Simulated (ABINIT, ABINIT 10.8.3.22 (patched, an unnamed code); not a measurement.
**Quasiparticle gap of KF (Carobbiite) in ABINIT**

How does a plane-wave GW calculation on KF (Carobbiite) run from the first input to the gap?

Program: ABINIT 10.8.3.22 (patched build). Level of theory: LDA and many-body steps on it, plane waves. Results are calculated unless marked as measured.

**1. The starting structure**

Symmetry: Fm-3m, No. 225, cubic system. Conventional cell: a = 5.344 Å, b = 5.344 Å, c = 5.344 Å, α = 90.00°, β = 90.00°, γ = 90.00°. Nearest to K lie 6 F at 2.67 Å. Nearest to F lie 6 K at 2.67 Å. Farther neighbours and most contacts between anions are not listed.

Coordinates:

```cif
data_structure
_symmetry_space_group_name_H-M 'Fm-3m'
_symmetry_Int_Tables_number 225
_cell_length_a 5.3437
_cell_length_b 5.3437
_cell_length_c 5.3437
_cell_angle_alpha 90.000
_cell_angle_beta 90.000
_cell_angle_gamma 90.000
_cell_volume 152.59
loop_
_atom_site_label
_atom_site_type_symbol
_atom_site_symmetry_multiplicity
_atom_site_Wyckoff_symbol
_atom_site_fract_x
_atom_site_fract_y
_atom_site_fract_z
_atom_site_occupancy
K1 K 4 a 0.00000 0.00000 0.00000 1
F1 F 4 b 0.50000 0.00000 0.00000 1
```

The cell and positions come from the Crystallography Open Database and are kept as given unless a step says otherwise.

**2. Ground state**

This step: ABINIT 10.8.3.22 (patched build); DFT, LDA, plane waves, norm-conserving pseudopotentials.

The ground-state density comes first.

Contents of run.abi:

```
acell 3*1.0 Angstrom
rprim 
  -0.000000000000 2.671850000000 2.671850000000
  2.671850000000 -0.000000000000 2.671850000000
  2.671850000000 2.671850000000 0.000000000000
ntypat 2
znucl 19 9
natom 2
typat 1 2
xred 
  0.000000000000 0.000000000000 0.000000000000
  0.500000000000 0.500000000000 0.500000000000
pp_dirpath "pseudos"
pseudos "K.upf, F.upf"
ecut 36
ngkpt 6 6 6
nshiftk 1
shiftk 0 0 0
kptopt 1
chksymbreak 0
nband 13
occopt 1
tolvrs 1e-10
nstep 60
prtwf 0
optforces 0
optstress 0
indata_prefix "in"
outdata_prefix "out"
tmpdata_prefix "tmp"
```

Run with:

```console
$ abinit run.abi > log
```

Numbers of over 12 decimals in the logs are rounded to 6 here.

The log of the run:

```text
.Version 10.8.3.22 of ABINIT. v10.8.2 released Aug 2026.

 Symmetries : space group Fm -3 m (#225); Bravais cF (face-center cubic)
================================================================================
 Values of the parameters that define the memory need of the present run
     intxc =       0    ionmov =       0      iscf =       7    lmnmax =       6
     lnmax =       6     mgfft =      40  mpssoang =       3    mqgrid =    3001
     natom =       2  nloc_mem =       1    nspden =       1   nspinor =       1
    nsppol =       1      nsym =      48    n1xccc =    2501    ntypat =       2
    occopt =       1   xclevel =       1
-    mband =          13        mffmem =           1         mkmem =          16
       mpw =        2671          nfft =       64000          nkpt =          16
================================================================================
  Rough estimation (10% accuracy) of disk space for files :
================================================================================

--------------------------------------------------------------------------------
------------- Echo of variables that govern the present computation ------------
--------------------------------------------------------------------------------
 -outvars: echo values of preprocessed input variables --------
            acell      1.8897261259E+00  1.8897261259E+00  1.8897261259E+00 Bohr

      chksymbreak           0
             ecut      3.60000000E+01 Hartree
-          fftalg         112

              ixc       -1012
              kpt      0.00000000E+00  0.00000000E+00  0.00000000E+00
                       1.66666667E-01  0.00000000E+00  0.00000000E+00
                       3.33333333E-01  0.00000000E+00  0.00000000E+00
                       5.00000000E-01  0.00000000E+00  0.00000000E+00
                       1.66666667E-01  1.66666667E-01  0.00000000E+00
                       3.33333333E-01  1.66666667E-01  0.00000000E+00
                       5.00000000E-01  1.66666667E-01  0.00000000E+00
                      -3.33333333E-01  1.66666667E-01  0.00000000E+00
                      -1.66666667E-01  1.66666667E-01  0.00000000E+00
   [... 5 further rows ...]
                      -3.33333333E-01  3.33333333E-01  1.66666667E-01
                      -3.33333333E-01  5.00000000E-01  1.66666667E-01
         kptrlatt        6    0    0      0    6    0      0    0    6
          kptrlen      4.28427351E+01
P           mkmem          16
            natom           2
            nband          13
            ngfft          40      40      40
             nkpt          16
            nstep          60
             nsym          48
           ntypat           2
              occ      2.000000  2.000000  2.000000  2.000000  2.000000  2.000000
                       2.000000  2.000000  0.000000  0.000000  0.000000  0.000000
                       0.000000
        optforces           0
        optstress           0
            prtwf           0
            rprim     -0.0000000000E+00  2.6718500000E+00  2.6718500000E+00
[...]
spgroup         225

           tolvrs      1.00000000E-10

             xred      0.0000000000E+00  0.0000000000E+00  0.0000000000E+00
[...]
znucl       19.00000    9.00000

================================================================================

 chkinp: Checking input parameters for consistency.

================================================================================
== DATASET  1 ==================================================================
-   mpi_nproc: 1, omp_nthreads: -1 (-1 if OMP is not activated)

--- !DatasetInfo
iteration_state: {dtset: 1, }
dimensions: {natom: 2, nkpt: 16, mband: 13, nsppol: 1, nspinor: 1, nspden: 1, mpw: 2671, }
cutoff_energies: {ecut:  36.0, pawecutdg:  -1.0, }
electrons: {nelect:   1.60000000E+01, charge:   0.00000000E+00, occopt:   1.00000000E+00, tsmear:   1.00000000E-02, }

 Real(R)+Recip(G) space primitive vectors, cartesian coordinates (Bohr,Bohr^-1):
 R(1)=  0.0000000  5.0490647  5.0490647  G(1)= -0.0990282  0.0990282  0.0990282
 R(2)=  5.0490647  0.0000000  5.0490647  G(2)=  0.0990282 -0.0990282  0.0990282
 R(3)=  5.0490647  5.0490647  0.0000000  G(3)=  0.0990282  0.0990282 -0.0990282
 Unit cell volume ucvol=  2.5743217E+02 bohr^3
 Angles (23,13,12)=  6.00000000E+01  6.00000000E+01  6.00000000E+01 degrees

 getcut: wavevector=  0.0000  0.0000  0.0000  ngfft=  40  40  40
         ecut(hartree)=     36.000   => boxcut(ratio)=   2.07404

--- Pseudopotential description ------------------------------------------------
- K Generated using ONCVPSP code by D. R. Hamann
- 19.00000   9.00000  180309                  znucl, zion, pspdat
12 -1012 2 -1 2170                            pspcod,pspxc,lmax,lloc,mmax
     nproj     2     2     2
  pspatm : epsatm=    8.21740868
         --- l  ekb(1:nproj) -->
[...]
pspatm: atomic psp has been read  and splines computed

- F Generated using ONCVPSP code by D. R. Hamann
-  9.00000   7.00000  201202                  znucl, zion, pspdat
12 -1012 2 -1 824                             pspcod,pspxc,lmax,lloc,mmax
     nproj     2     2     1
  pspatm : epsatm=    4.94580260
         --- l  ekb(1:nproj) -->
[...]
1   -4.029087   -1.312559
             2   -2.364936
 pspatm: atomic psp has been read  and splines computed

   2.10611380E+02                                ecore*ucvol(ha*bohr**3)
--------------------------------------------------------------------------------

_setup2: Arith. and geom. avg. npw (full set) are    2654.523    2654.506

================================================================================

--- !BeginCycle
iteration_state: {dtset: 1, }
solver: {iscf: 7, nstep: 60, nline: 4, wfoptalg: 0, }
tolerances: {tolvrs: 1.00E-10, }

     iter   Etot(hartree)      deltaE(h)  residm     vres2
 ETOT  1  -54.518220455049    -5.452E+01 9.512E-02 4.004E+02
 ETOT  2  -54.494778304748     2.344E-02 7.408E-03 3.922E+02
 ETOT  3  -54.608614231348    -1.138E-01 4.070E-03 2.646E+01
 ETOT  4  -54.614311568290    -5.697E-03 1.980E-03 9.025E-02
 ETOT  5  -54.614335758939    -2.419E-05 1.034E-03 2.304E-03
 ETOT  6  -54.614336235273    -4.763E-07 3.258E-04 3.081E-04
 ETOT  7  -54.614336296004    -6.073E-08 3.096E-04 8.713E-07
 ETOT  8  -54.614336296043    -3.928E-11 2.011E-04 2.357E-07
 ETOT  9  -54.614336296081    -3.804E-11 2.309E-04 5.526E-11

 At SCF step    9       vres2   =  5.53E-11 < tolvrs=  1.00E-10 =>converged.

--- !ResultsGS
iteration_state: {dtset: 1, }
comment   : Summary of ground state results
lattice_vectors:
- [ -0.0000000,   5.0490647,   5.0490647, ]
- [  5.0490647,  -0.0000000,   5.0490647, ]
- [  5.0490647,   5.0490647,   0.0000000, ]
lattice_lengths: [   7.14046,    7.14046,    7.14046, ]
lattice_angles: [ 60.000,  60.000,  60.000, ] # degrees, (23, 13, 12)
lattice_volume:   2.5743217E+02
convergence: {deltae: -3.804E-11, res2:  5.526E-11, residm:  2.309E-04, diffor:  0.000E+00, }
etotal    :  -5.46143363E+01
entropy   :   0.00000000E+00
fermie    :  -1.12255201E-02
cartesian_stress_tensor: null
pressure_GPa: null
xred      :
- [  0.0000E+00,   0.0000E+00,   0.0000E+00,  K]
- [  5.0000E-01,   5.0000E-01,   5.0000E-01,  F]
cartesian_forces: null
force_length_stats: {min: null, max: null, mean: null, }

 Integrated electronic density in atomic spheres:
 ------------------------------------------------
 Atom  Sphere_radius  Integrated_density
    1        2.00000          6.92915763
    2        2.00000          6.98565705
================================================================================

 ----iterations are completed or convergence reached----

 Mean square residual over all n,k,spin=   27.907E-07; max=  23.089E-05
 reduced coordinates (array xred) for    2 atoms
       0.000000000000      0.000000000000      0.000000000000
       0.500000000000      0.500000000000      0.500000000000
 rms dE/dt=  0.0000E+00; max dE/dt=  0.0000E+00; dE/dt below (all hartree)
    1       0.000000000000      0.000000000000      0.000000000000
    2       0.000000000000      0.000000000000      0.000000000000

 cartesian coordinates (angstrom) at end:
    1      0.000000     0.000000     0.000000
    2      2.671850     2.671850     2.671850
 length scales=  1.889726125908  1.889726125908  1.889726125908 bohr
              =  1.000000000000  1.000000000000  1.000000000000 angstroms
 prteigrs : about to open file out_EIG
 Fermi (or HOMO) energy (hartree) =  -0.01123   Average Vxc (hartree)=  -0.33877
 Eigenvalues (hartree) for nkpt=  16  k points:
 kpt#   1, nband= 13, wtk=  0.00463, kpt=  0.0000  0.0000  0.0000 (reduced coord)
  -0.95408   -0.67957   -0.34519   -0.34519   -0.34519   -0.01123   -0.01123   -0.01123
   0.20271    0.37627    0.37627    0.37627    0.43854
 prteigrs : prtvol=0 or 1, do not print more k-points.

--- !EnergyTerms
iteration_state     : {dtset: 1, }
comment             : Components of total free energy in Hartree
kinetic             :  2.64061494464250E+01
hartree             :  1.40150605862755E+01
xc                  : -1.16604267874219E+01
Ewald energy        : -3.63106064938669E+01
psp_core            :  8.18123784226526E-01
local_psp           : -4.94807455888836E+01
non_local_psp       :  1.59810875716440E+00
total_energy        : -5.46143362960809E+01
total_energy_eV     : -1.48613179952056E+03
band_energy         : -5.51243988360575E+00

== END DATASET(S) ==============================================================
================================================================================

 -outvars: echo values of variables after computation  --------
           etotal     -5.4614336296E+01
            nband          13
             nkpt          16
          spgroup         225
 [... the other variables as echoed above ...]

 Calculation completed.
```

Run time: 16 s. Hardware: 1 MPI rank of Arm Neoverse V1, shared host; peak memory 0.07 GiB.

Numbers from this step:

* total energy: -1486.1318 eV
* gap: 5.822 eV
* k of the valence top: 0, 0, 0
* k of the conduction bottom: 0, 0, 0
* least direct gap: 5.822 eV

The gap is direct, at Γ.

(Continued in part 2 of 3.)

[Paths, hosts, dates, memory and timing lines, banners, echoed tables and standing remarks are left out of the program output.]

[Logs are printed without paths, hosts, clocks, repeated set-up lines and the standing remarks that a program may print on its own settings, such as how far it seeks lower states.]

[Runs of the session that timed out or met a known fault of the program may be left out.]

[Hosts, paths, dates, database ids (printed as entryN), source tags and the programs' standing remarks are cut or masked in the printed files.]

[G0W0 gaps are taken among the corrected bands and points alone; a level outside them can change the order at an edge.]

[Where the unnamed code stands beside ABINIT at settings called matched, ABINIT's density can come from a denser mesh and the files from another edition; pairs whose starting gaps differed by over 0.03 eV were left out, so agreement reads better than it is.]
